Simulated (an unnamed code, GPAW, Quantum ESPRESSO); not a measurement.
# Bands by layer and vacuum level of monolayer SnSeS, part 8 of 9

Aim: the bands that angle-resolved photoemission would see on monolayer SnSeS, and the vacuum level. Spin–orbit coupling is left out of the bands unless a step names it.

unnamed code, Quantum ESPRESSO 7.5 and GPAW 26.7.0; DFT, LDA, plane-wave PAW, default files, scalar-relativistic (the session's first sound run).

So far. Step 4 (Layer-resolved bands, DOS and potential): The largest force component on a free atom is 0.098 eV/Å. The relaxation held a dispersion term that this run leaves out, so the two needn't agree; the term doesn't enter the levels.

**10. GPAW with atomic orbitals**

This step: DFT, LDA, PAW datasets of GPAW, numerical atomic orbitals (LCAO), scalar-relativistic (GPAW 26.7.0).

An atomic-orbital basis pays off in large cells; this run shows what it costs in accuracy.

File run.py:

```python
import json
import numpy as np
from ase import Atoms
from ase.parallel import paropen
from gpaw import GPAW, PW, FermiDirac, Mixer, MixerDif, setup_paths

atoms = Atoms(['S', 'Sn', 'Se'],
              cell=[[3.659909, 0.0, -0.0], [-1.829954, 3.169574, 0.0], [-0.0, 0.0, 18.035221]],
              scaled_positions=[[0.666667, 0.333333, 0.584594], [0.333333, 0.666667, 0.504131], [-0.0, -0.0, 0.415322]],
              pbc=(True, True, False))
params = dict(mode='lcao',
              xc='LDA',
              kpts={'size': (12, 12, 1), 'gamma': True},
              occupations=FermiDirac(0.02),
              nbands=-8,
              maxiter=200,
              txt='gs.txt',
              basis='dzp',
              h=0.2,
              mixer=Mixer(0.05, 8, 80),
              poissonsolver={'dipolelayer': 'xy'})
atoms.calc = calc = GPAW(**params)
atoms.get_potential_energy()
ef = calc.get_fermi_level()
nk, ns = len(calc.get_ibz_k_points()), calc.get_number_of_spins()
out = dict(free=atoms.get_potential_energy(force_consistent=True), ef=ef, nel=calc.get_number_of_electrons(), cell=atoms.cell[:], frac=atoms.get_scaled_positions(wrap=False),
           eig=[[calc.get_eigenvalues(k, s) for k in range(nk)] for s in range(ns)], forces=atoms.get_forces(apply_constraint=False))
out['v'] = calc.get_electrostatic_potential().mean(axis=(0, 1))
out['site_potential'] = calc.get_atomic_electrostatic_potentials()
dos = calc.dos(shift_fermi_level=False)
e = ef + np.arange(-30, 12, 0.05)
out['e'], out['dos'] = e - ef, dos.raw_dos(e, width=0.12)
kpts = [[0.333333, 0.333333, 0.0], [0.316667, 0.316667, 0.0], [0.3, 0.3, 0.0], [0.283333, 0.283333, 0.0], ..., [0.35, 0.3, 0.0]]  # list cut here
bands = calc.fixed_density(kpts=kpts, symmetry='off', txt='bands.txt')
out['band_e'] = [[bands.get_eigenvalues(k, s) for k in range(len(kpts))] for s in range(ns)]
bands.write('bands.gpw', mode='all')
with paropen('out.json', 'w') as f:
    json.dump(out, f, default=lambda a: a.tolist())
```

Launch:

```console
$ OMP_NUM_THREADS=1 mpirun -n 4 gpaw python run.py > run.log
```

Numbers of over 12 decimals in the logs are rounded to 6 here.

The program printed:

```text
__  _  _
 | _ |_)|_||  |
 |__||  | ||/\| - 26.7.0

units:  Angstrom and eV
cores:  4
OpenMP: True

Versions:

Paths:

Git-hashes:

OMP_NUM_THREADS: 1

Environment variables:
  GPAW_CPUPY:          False
  GPAW_DEBUG:          False
  GPAW_MPI_BACKEND:    cgpaw
  GPAW_MPI_OPTIONS:    None
  GPAW_NO_C_EXTENSION: False
  GPAW_NO_GPU_MPI:     False
  GPAW_TRACE:          False
  GPAW_USE_GPUS:       False

Input parameters:
  mode=LCAO(),
  basis={'default': 'dzp'},
  h=0.2,
  kpts=MonkhorstPack(size=(12, 12, 1), gamma=True),
  maxiter=200,
  mixer=Pulay(name='pulay', nmaxold=8, beta=0.05, weight=80, sigma=0.015, g_ss=None),
  nbands=-8,
  occupations=Occupations(name='fermi-dirac', width=0.02, fixmagmom=False),
  poissonsolver=PoissonSolver(dipolelayer='xy'),
  xc=XC(name='LDA')

            S
        Sn

       Se

Atoms  # Å, Bohr magnetons
|   | symbol |         x |        y |         z |    initial magnetic moments |
|---|--------|-----------|----------|-----------|-----------------------------|
| 0 |      S |  1.829956 | 1.056524 | 10.543282 | ( 0.0000,  0.0000,  0.0000) |
| 1 |     Sn | -0.000001 | 2.113050 |  9.092114 | ( 0.0000,  0.0000,  0.0000) |
| 2 |     Se |  0.000000 | 0.000000 |  7.490424 | ( 0.0000,  0.0000,  0.0000) |

Unit cell  # Å
| periodic |         x |        y |         z |   lengths |     angles |
|----------|-----------|----------|-----------|-----------|------------|
|      yes |  3.659909 | 0.000000 | -0.000000 |  3.659909 |  90.000000 |
|      yes | -1.829954 | 3.169574 |  0.000000 |  3.659909 |  90.000000 |
|       no | -0.000000 | 0.000000 | 18.035221 | 18.035221 | 119.999995 |

Number of symmetries: 1
Symmetry operations  # r_c * U_cc + t_c -> r_c
|   | kind |            matrix            |
|---|------|------------------------------|
| 0 |  E   |  1, 0, 0,  0, 1, 0,  0, 0, 1 |

BZ-sampling:
  Number of BZ points: 144
  Number of IBZ points: 74

  Monkhorst-Pack size: [12, 12, 1]
  Monkhorst-Pack shift: [0.041667, 0.041667, 0.0]

K-points  # in reciprocal-cell coordinates
|     |                                coordinates |     weight |
|-----|--------------------------------------------|------------|
|   0 | ( -0.00000000,  -0.00000000,   0.00000000) | 0.00694444 |
|   1 | ( -0.00000000,   0.08333333,   0.00000000) | 0.01388889 |
|   2 | ( -0.00000000,   0.16666667,   0.00000000) | 0.01388889 |
|   3 | ( -0.00000000,   0.25000000,   0.00000000) | 0.01388889 |
|   4 | ( -0.00000000,   0.33333333,   0.00000000) | 0.01388889 |
|   5 | ( -0.00000000,   0.41666667,   0.00000000) | 0.01388889 |
|   6 | ( -0.00000000,   0.50000000,   0.00000000) | 0.00694444 |
|   7 | (  0.08333333,  -0.41666667,   0.00000000) | 0.01388889 |
|   8 | (  0.08333333,  -0.33333333,   0.00000000) | 0.01388889 |
|   9 | (  0.08333333,  -0.25000000,   0.00000000) | 0.01388889 |
| ... |                                            |            |
|  73 | (  0.50000000,   0.50000000,   0.00000000) | 0.00694444 |

basis functions: 49
Spin-components: 1 (collinear spins)
Bands:           21
Projectors:      16
Spin-degeneracy: 2
Datatype:        <class 'complex'>

  Storage: CPU
  Wave functions: 1_218_336 bytes (304_584 per core)

Parallelization:
  kpt:    4
  domain: 1
  band:   1

Density:
  Valence electrons: 26.0
  Components: 1
  Grid points: [16 16 92]
  Charge: 0.0  # |e|

Potential:
  Grid points: [16 16 92]

species:
  S:
    name:    Sulfur
    Z:       16.0
    valence: 6
    core:    10
    charge:  0.0  # [|e|]
    file:    S.LDA.gz
    compensation charges:
      type: gauss
      rc: 0.24  # [Å]
      lmax: 2
    cutoffs:
      filter: 1.77  # [Å]
      core: 1.66  # [Å]
    projectors
    | kind |    occ | energy [eV] | rcut [Å] |
    |------|--------|-------------|----------|
    |   3s |  2.000 |     -17.278 |    0.974 |
    |   3p |  4.000 |      -7.106 |    0.979 |
    |    s |        |       9.933 |    0.974 |
    |    p |        |      20.105 |    0.979 |
    |    d |        |       0.000 |    0.900 |

    LCAO basis set for S:
      Name: dzp
      File: S.dzp.basis.gz
      Number of radial functions: 5
      Number of spherical harmonics: 13
        l=0, rc=5.5156 Bohr: 3s-sz confined orbital
        l=1, rc=6.9375 Bohr: 3p-sz confined orbital
        l=0, rc=3.0469 Bohr: 3s-dz split-valence wave
        l=1, rc=3.9375 Bohr: 3p-dz split-valence wave
        l=2, rc=6.9375 Bohr: d-type Gaussian polarization
      Number of RI-basis functions 0

  Sn:
    name:    Tin
    Z:       50.0
    valence: 14
    core:    36
    charge:  0.0  # [|e|]
    file:    Sn.LDA.gz
    compensation charges:
      type: gauss
      rc: 0.38  # [Å]
      lmax: 2
    cutoffs:
      filter: 2.23  # [Å]
      core: 2.35  # [Å]
    projectors
    | kind |    occ | energy [eV] | rcut [Å] |
    |------|--------|-------------|----------|
    |   5s |  2.000 |     -10.799 |    1.201 |
    |   5p |  2.000 |      -3.869 |    1.270 |
    |   4d | 10.000 |     -25.910 |    1.185 |
    |    s |        |      16.413 |    1.201 |
    |    p |        |      23.342 |    1.270 |
    |    d |        |       1.302 |    1.185 |

    LCAO basis set for Sn:
      Name: dzp
      File: Sn.dzp.basis.gz
      Number of radial functions: 7
      Number of spherical harmonics: 23
        l=0, rc=7.1250 Bohr: 5s-sz confined orbital
        l=1, rc=9.5469 Bohr: 5p-sz confined orbital
        l=2, rc=4.0625 Bohr: 4d-sz confined orbital
        l=0, rc=4.1250 Bohr: 5s-dz split-valence wave
        l=1, rc=5.6719 Bohr: 5p-dz split-valence wave
        l=2, rc=2.5938 Bohr: 4d-dz split-valence wave
        l=2, rc=9.5469 Bohr: d-type Gaussian polarization
      Number of RI-basis functions 0

  Se:
    name:    Selenium
    Z:       34.0
    valence: 6
    core:    28
    charge:  0.0  # [|e|]
    file:    Se.LDA.gz
    compensation charges:
      type: gauss
      rc: 0.27  # [Å]
      lmax: 2
    cutoffs:
      filter: 1.77  # [Å]
      core: 2.67  # [Å]
    projectors
    | kind |    occ | energy [eV] | rcut [Å] |
    |------|--------|-------------|----------|
    |   4s |  2.000 |     -17.472 |    0.847 |
    |   4p |  4.000 |      -6.656 |    1.005 |
    |    s |        |       9.739 |    0.847 |
    |    p |        |      20.555 |    1.005 |
    |    d |        |       0.000 |    0.847 |

    LCAO basis set for Se:
      Name: dzp
      File: Se.dzp.basis.gz
      Number of radial functions: 5
      Number of spherical harmonics: 13
        l=0, rc=5.7344 Bohr: 4s-sz confined orbital
        l=1, rc=7.2656 Bohr: 4p-sz confined orbital
        l=0, rc=3.1875 Bohr: 4s-dz split-valence wave
[...]
|   4 | ( -0.00000000,   0.33333333,   0.00000000) | 0.01388889 |
|   5 | ( -0.00000000,   0.41666667,   0.00000000) | 0.01388889 |
|   6 | ( -0.00000000,   0.50000000,   0.00000000) | 0.00694444 |
|   7 | (  0.08333333,  -0.41666667,   0.00000000) | 0.01388889 |
|   8 | (  0.08333333,  -0.33333333,   0.00000000) | 0.01388889 |
|   9 | (  0.08333333,  -0.25000000,   0.00000000) | 0.01388889 |
| ... |                                            |            |
|  73 | (  0.50000000,   0.50000000,   0.00000000) | 0.00694444 |

basis functions: 49
Spin-components: 1 (collinear spins)
Bands:           21
Projectors:      16
Spin-degeneracy: 2
Datatype:        <class 'complex'>

  Storage: CPU
  Wave functions: 1_218_336 bytes (304_584 per core)

Parallelization:
  kpt:    4
  domain: 1
  band:   1

Density:
  Valence electrons: 26.0
  Components: 1
  Grid points: [16 16 92]
  Charge: 0.0  # |e|

Potential:
  Grid points: [16 16 92]

species:
  S:
    name:    Sulfur
    Z:       16.0
    valence: 6
    core:    10
    charge:  0.0  # [|e|]
    file:    S.LDA.gz
    compensation charges:
      type: gauss
      rc: 0.24  # [Å]
      lmax: 2
    cutoffs:
      filter: 1.77  # [Å]
      core: 1.66  # [Å]
    projectors
    | kind |    occ | energy [eV] | rcut [Å] |
    |------|--------|-------------|----------|
    |   3s |  2.000 |     -17.278 |    0.974 |
    |   3p |  4.000 |      -7.106 |    0.979 |
    |    s |        |       9.933 |    0.974 |
    |    p |        |      20.105 |    0.979 |
    |    d |        |       0.000 |    0.900 |

    LCAO basis set for S:
      Name: dzp
      File: S.dzp.basis.gz
      Number of radial functions: 5
      Number of spherical harmonics: 13
        l=0, rc=5.5156 Bohr: 3s-sz confined orbital
        l=1, rc=6.9375 Bohr: 3p-sz confined orbital
        l=0, rc=3.0469 Bohr: 3s-dz split-valence wave
        l=1, rc=3.9375 Bohr: 3p-dz split-valence wave
        l=2, rc=6.9375 Bohr: d-type Gaussian polarization
      Number of RI-basis functions 0

  Sn:
    name:    Tin
    Z:       50.0
    valence: 14
    core:    36
    charge:  0.0  # [|e|]
    file:    Sn.LDA.gz
    compensation charges:
      type: gauss
      rc: 0.38  # [Å]
      lmax: 2
    cutoffs:
      filter: 2.23  # [Å]
      core: 2.35  # [Å]
    projectors
    | kind |    occ | energy [eV] | rcut [Å] |
    |------|--------|-------------|----------|
    |   5s |  2.000 |     -10.799 |    1.201 |
    |   5p |  2.000 |      -3.869 |    1.270 |
    |   4d | 10.000 |     -25.910 |    1.185 |
    |    s |        |      16.413 |    1.201 |
    |    p |        |      23.342 |    1.270 |
    |    d |        |       1.302 |    1.185 |

    LCAO basis set for Sn:
      Name: dzp
      File: Sn.dzp.basis.gz
      Number of radial functions: 7
      Number of spherical harmonics: 23
        l=0, rc=7.1250 Bohr: 5s-sz confined orbital
        l=1, rc=9.5469 Bohr: 5p-sz confined orbital
        l=2, rc=4.0625 Bohr: 4d-sz confined orbital
        l=0, rc=4.1250 Bohr: 5s-dz split-valence wave
        l=1, rc=5.6719 Bohr: 5p-dz split-valence wave
        l=2, rc=2.5938 Bohr: 4d-dz split-valence wave
        l=2, rc=9.5469 Bohr: d-type Gaussian polarization
      Number of RI-basis functions 0

  Se:
    name:    Selenium
    Z:       34.0
    valence: 6
    core:    28
    charge:  0.0  # [|e|]
    file:    Se.LDA.gz
    compensation charges:
      type: gauss
      rc: 0.27  # [Å]
      lmax: 2
    cutoffs:
      filter: 1.77  # [Å]
      core: 2.67  # [Å]
    projectors
    | kind |    occ | energy [eV] | rcut [Å] |
    |------|--------|-------------|----------|
    |   4s |  2.000 |     -17.472 |    0.847 |
    |   4p |  4.000 |      -6.656 |    1.005 |
    |    s |        |       9.739 |    0.847 |
    |    p |        |      20.555 |    1.005 |
    |    d |        |       0.000 |    0.847 |

    LCAO basis set for Se:
      Name: dzp
      File: Se.dzp.basis.gz
      Number of radial functions: 5
      Number of spherical harmonics: 13
        l=0, rc=5.7344 Bohr: 4s-sz confined orbital
        l=1, rc=7.2656 Bohr: 4p-sz confined orbital
        l=0, rc=3.1875 Bohr: 4s-dz split-valence wave
        l=1, rc=4.2188 Bohr: 4p-dz split-valence wave
        l=2, rc=7.2656 Bohr: d-type Gaussian polarization
      Number of RI-basis functions 0

Reference energy: -244707.344395  # eV

eigensolver:
  <gpaw.new.lcao.eigensolver.LCAOEigensolver object at 0xf1f90b5fa70>
density mixing:
  Pulay-Mixer
  Linear mixing parameters: 0.05
  Old densities: 8
  Fourier metric: weight=80, sigma=0.015

occupation numbers:
  Fermi-Dirac:
    width: 0.0200  # eV

FastPoissonSolver using
    Stencil: 8*3+1=25 point O(h^6) finite-difference Laplacian
    FFT axes: [np.int64(0), np.int64(1)]
    FST axes: [np.int64(2)]

Dipole correction along z-axis
xc functional:
  name: None
interpolation: tri-quintic # 5. degree polynomial

convergence criteria:
- Maximum [total energy] change in last 3 cyles: 0.0005 eV / valence electron
- Maximum integral of absolute [dens]ity change: 0.0001 electrons / valence electron
- Maximum integral of absolute [eigenst]ate change: 4e-08 eV^2 / valence electron
maximum number of iterations: 200

SCF iterations
|iter     |      energy | eigst |  dens |
|---------|-------------|-------|-------|
|iter:   1|  -13.560208 |      c|       |
|iter:   2|  -13.515509 |      c| -1.36 |
|iter:   3|  -13.442255 |      c| -1.39 |
|iter:   4|  -13.409469 |      c| -1.51 |
|iter:   5|  -13.431803 |      c| -1.74 |
|iter:   6|  -13.399239 |      c| -1.92 |
|iter:   7|  -13.398643 |      c| -2.40 |
|iter:   8|  -13.397963c|      c| -2.76 |
|iter:   9|  -13.397937c|      c| -3.22 |
|iter:  10|  -13.397933c|      c| -3.69 |
|iter:  11|  -13.397931c|      c| -3.97 |
|iter:  12|  -13.397931c|      c| -4.67c|

Converged in 12 steps
Energy contributions relative to reference atoms: (reference = -244707.344395)

Energy contributions:
  Kinetic:          31.206183
  Coulomb:         -27.581978
  Zero:              0.176323
  External:          0.000000
  Xc:              -17.198460
  Entropy:          -0.000000
  Spinorbit:         0.000000
  ----------------------------
  Free energy:     -13.397931
  Extrapolated:    -13.397931

dipole moment: (-8.088979, -10.926115, -0.020534)  # |e|*Ang

Fermi level: -5.653
Eigenvalues  # (at kpt = [-0.000, -0.000, 0.000])
| band index |      eig [eV] | occ [0-2] |
|------------|---------------|-----------|
|          0 |       -27.380 |     2.000 |
|        ... |               |           |
|          5 |       -20.338 |     2.000 |
|          6 |       -18.588 |     2.000 |
|          7 |       -11.851 |     2.000 |
|          8 |        -7.481 |     2.000 |
|          9 |        -7.064 |     2.000 |
|         10 |        -7.063 |     2.000 |
|         11 |        -6.100 |     2.000 |
|         12 |        -6.099 |     2.000 |
|         13 |        -4.169 |     0.000 |
|         14 |        -2.553 |     0.000 |
|         15 |        -1.152 |     0.000 |
|         16 |        -1.151 |     0.000 |
|         17 |         3.445 |     0.000 |
|         18 |         4.067 |     0.000 |
|         19 |         4.068 |     0.000 |
|         20 |         5.341 |     0.000 |

Gap: 0.866 eV
Transition (v -> c):
  (s=0, k=0, n=12, [-0.00, -0.00, 0.00]) -> (s=0, k=73, n=13, [0.50, 0.50, 0.00])
Direct/indirect transitions are different
Direct gap: 1.402 eV
Transition at: (s=0, k=73, n=12, [0.50, 0.50, 0.00])
vacuum-level: 0.000  # V
Workfunctions: 5.813, 5.493 eV (top, bottom)

Forces  # eV/Ang
|        x |        y |        z |
|----------|----------|----------|
| -0.00070 |  0.00041 |  0.32920 |  # S    0
|  0.00045 | -0.00026 | -0.02754 |  # Sn   1
|  0.00029 | -0.00017 | -0.29593 |  # Se   2

```

This step gave:

```yaml
free_energy: -13.40 eV
fermi_energy: -5.653 eV
gap_on_the_k_mesh: 0.8665 eV
ionisation_potential_upper_face: 6.259 eV
upper_vacuum_level_less_the_lowest_empty_level_kohn_sham_affinity: 5.392 eV
ionisation_potential_lower_face: 5.938 eV
```

A(k,E), total over k along the path and E. Zero: valence-band maximum.

Values in eV⁻¹, 12 rows by 16 columns, each cell a mean:
```
0.12 0.19 0.30 0.57 1.32 1.58 1.44 1.48 1.04 0.86 0.84 0.82 0.81 0.70 0.15 0.12
0.05 0.06 0.07 0.10 0.15 0.42 0.87 0.71 0.29 0.13 0.10 0.12 0.14 0.07 0.05 0.05
0.49 0.62 0.76 0.82 0.83 0.82 0.52 0.73 0.84 0.60 0.11 0.06 0.06 0.07 0.24 0.47
0.43 0.31 0.17 0.11 0.10 0.16 0.53 0.29 0.12 0.36 0.81 0.61 0.36 0.74 0.68 0.45
0.08 0.08 0.09 0.11 0.18 0.52 1.10 0.82 0.52 0.30 0.22 0.43 0.66 0.24 0.09 0.08
0.85 0.87 0.90 1.18 1.62 1.68 2.02 1.81 1.12 1.17 1.43 1.50 1.49 1.41 0.97 0.86
0.95 0.94 1.10 1.43 1.29 2.14 1.42 1.89 2.19 1.61 0.59 0.41 0.42 0.47 0.86 0.95
0.16 0.65 0.82 0.66 1.40 0.29 0.10 0.13 0.74 0.85 1.51 1.63 1.63 1.34 0.65 0.16
1.61 1.22 1.21 1.24 0.20 0.06 0.05 0.05 0.11 0.73 0.46 0.18 0.17 0.50 1.18 1.61
1.01 0.92 0.58 0.12 0.08 0.08 0.08 0.08 0.08 0.10 0.56 0.82 0.76 0.80 0.91 1.01
0.07 0.08 0.10 0.45 0.79 0.81 0.80 0.80 0.80 0.68 0.17 0.12 0.19 0.15 0.08 0.07
0.02 0.28 0.78 0.47 0.10 0.07 0.06 0.07 0.08 0.23 0.74 0.57 0.20 0.18 0.03 0.02
```
Columns: k along the path (Å⁻¹) from 0 to 2.71; rows upwards: E (eV) from -7.25 to 5.04.

Peaks of A(k,E) at the labelled points: for each region the eleven nearest the zero at most, each over 6 % of that point's highest, and the highest may be left out; weight and spread sum the levels within three half widths or 0.3 eV, so near peaks share levels. Peaks of the spectral function, the first 40 of 69 rows:

```csv
point,weight on,E (eV),A (1/eV),weight near the peak,rms spread of levels (eV)
K,total,-4.33,2.809,2,0.138
K,total,-4.07,3.18,3,0.215
K,total,-3.85,2.904,2,0.125
K,total,-1.11,3.35,2,0.079
K,total,2.01,2.139,1,0
K,top,-4.33,0.932,0.572,0.133
K,top,-4.07,0.8,0.889,0.23
K,top,-3.83,0.858,0.525,0.123
K,top,-1.17,1.117,0.655,0.078
K,top,2.01,0.657,0.307,0
K,middle,-4.33,0.718,0.54,0.138
K,middle,-4.07,0.76,0.622,0.183
K,middle,-1.07,0.418,0.242,0.078
K,middle,2.01,0.584,0.274,0
K,bottom,-4.05,0.936,0.798,0.196
K,bottom,-3.85,0.907,0.64,0.125
K,bottom,-1.09,1.222,0.722,0.078
K,bottom,2.01,0.699,0.327,0
Γ,total,-5.75,2.133,1,0
Γ,total,-1.37,2.68,3,0.197
Γ,total,-0.97,4.592,3,0.197
Γ,total,0.01,4.383,2,0.001
Γ,total,1.93,2.191,1,0
Γ,total,3.55,2.203,1,0
Γ,total,4.95,4.282,2,0
Γ,top,-5.75,0.642,0.301,0
Γ,top,-1.35,1.079,1.676,0.169
Γ,top,-0.97,2.905,1.676,0.169
Γ,top,-0.01,0.231,0.071,0.001
Γ,top,1.93,0.573,0.263,0
Γ,top,3.55,0.496,0.226,0
Γ,top,4.95,0.742,0.345,0
Γ,middle,-5.75,0.678,0.319,0
Γ,middle,-1.37,0.289,0.315,0.198
Γ,middle,-0.97,0.477,0.315,0.198
Γ,middle,0.01,0.443,0.2,0.001
Γ,middle,1.93,0.514,0.237,0
Γ,middle,3.55,0.354,0.154,0
Γ,middle,4.95,1.962,0.922,0
Γ,bottom,-5.75,0.581,0.273,0
```

From the valence-band maximum. The planar mean, electrostatic potential by z:

```csv
z (Å),"planar mean, electrostatic potential (eV)"
0.0,6.10
0.5,5.94
1.0,5.94
1.5,5.94
2.0,5.94
2.5,5.94
3.0,5.94
3.5,5.94
4.0,5.94
4.5,5.94
5.0,5.94
5.5,5.89
6.0,5.55
6.5,3.77
7.0,-3.53
7.5,-15.1
8.0,-5.99
8.5,-6.39
9.0,-15.6
9.5,-10.1
10.0,-5.40
10.5,-13.0
11.0,-2.50
11.5,4.35
12.0,5.94
12.5,6.22
13.0,6.26
13.5,6.26
14.0,6.26
14.5,6.26
15.0,6.26
15.5,6.26
16.0,6.26
16.5,6.26
17.0,6.26
17.5,6.26
```

The DOS has structure finer than the step of the table below, so its rows give means over 1 eV, whole bins alone (the curve runs from -22.6 to 7.95 eV). Peaks (eV: height): -21.2: 37.5, -11.7: 4.80, -1.1: 4.96.

The DOS by E, zero at the valence-band maximum; means over each step:

```csv
E (eV),DOS (states/eV/cell)
-22,0.128
-21,9.87
-20,0
-19,0
-18,0
-17,0
-16,0
-15,1.0e-4
-14,0.487
-13,0.845
-12,2.61
-11,0.0623
-10,0
-9,0
-8,0.322
-7,0.960
-6,0.717
-5,0.813
-4,1.31
-3,2.16
-2,1.34
-1,3.62
0,0.763
1,0.427
2,1.38
3,0.193
4,0.394
5,1.98
6,3.10
7,0.812
```

Levels are drawn here with a half width of 0.15 eV, so heights of A(k,E) don't compare between steps with other widths.

[end of part 8 of 9]

[Logs are printed without paths, hosts, clocks, repeated set-up lines and the standing remarks that a program may print on its own settings, such as how far it seeks lower states.]

[Hosts, paths, dates, database ids (printed as entryN), source tags and the programs' standing remarks are cut or masked in the printed files.]

[Maps of the electrostatic potential energy from the unnamed code leave out the sawtooth potential of an applied field or a dipole correction, so their vacuum need not be flat; work functions include it.]
